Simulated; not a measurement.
Computed results, one entry a study.

```
! title: Angle-resolved view of monolayer H-MoSe2, strain +2 %
! method: DFT, PBEsol, plane-wave PAW, scalar-relativistic; PAW set soft_1
! program: unnamed code
! settings of one run: cutoff 420 eV, 12×12×1 k-mesh, Fermi-Dirac occupations, smearing width 0.02 eV, photon energies (21.2, 40.8, 150, 1486.7, 9251.7) eV, gaussian fwhm 0.2 eV, lorentzian fwhm at zero 0.2 eV, lorentzian slope 0.05 eV per eV, sample temperature 77 K, light linear, analyser angle 54.7 deg from the beam (unpolarised) or the polarisation (linear), emission gaussian fwhm 0.2 eV, emission angle 75 deg from the normal, DOS method Gaussian, spectral half width 0.1 eV, supercell matrix ([1, 0, 0], [0, 1, 0], [0, 0, 1]), paw, PAW set soft 1
! cost: 3 runs, 13 s in all on 4 threads of Arm Neoverse V2, shared host (the runs of this entry)
! notes: The program’s warnings: structure snapped to symmetry and xc potential rough in thin density. The affinity uses the Kohn–Sham gap, which is too small, so the true affinity is lower and the true ionisation potential usually higher.
! ionisation potential: 5.50 eV
! electron affinity (Kohn–Sham): 4.19 eV
CELL_PARAMETERS angstrom
3.35784 0.00000 0.00000
-1.67892 2.90798 0.00000
0.00000 0.00000 18.22554
ATOMIC_POSITIONS crystal
Se 0.00000 0.00000 0.58927
Mo 0.33333 0.66667 0.49993
Se 0.00000 0.00000 0.41062
```

[Logs are printed without paths, hosts, clocks, repeated set-up lines and the standing remarks that a program may print on its own settings, such as how far it seeks lower states.]

[Hosts, paths, dates, database ids (printed as entryN), source tags and the programs' standing remarks are cut or masked in the printed files.]

[Maps of the electrostatic potential energy from the program leave out the sawtooth potential of an applied field or a dipole correction, so their vacuum need not be flat; work functions include it.]
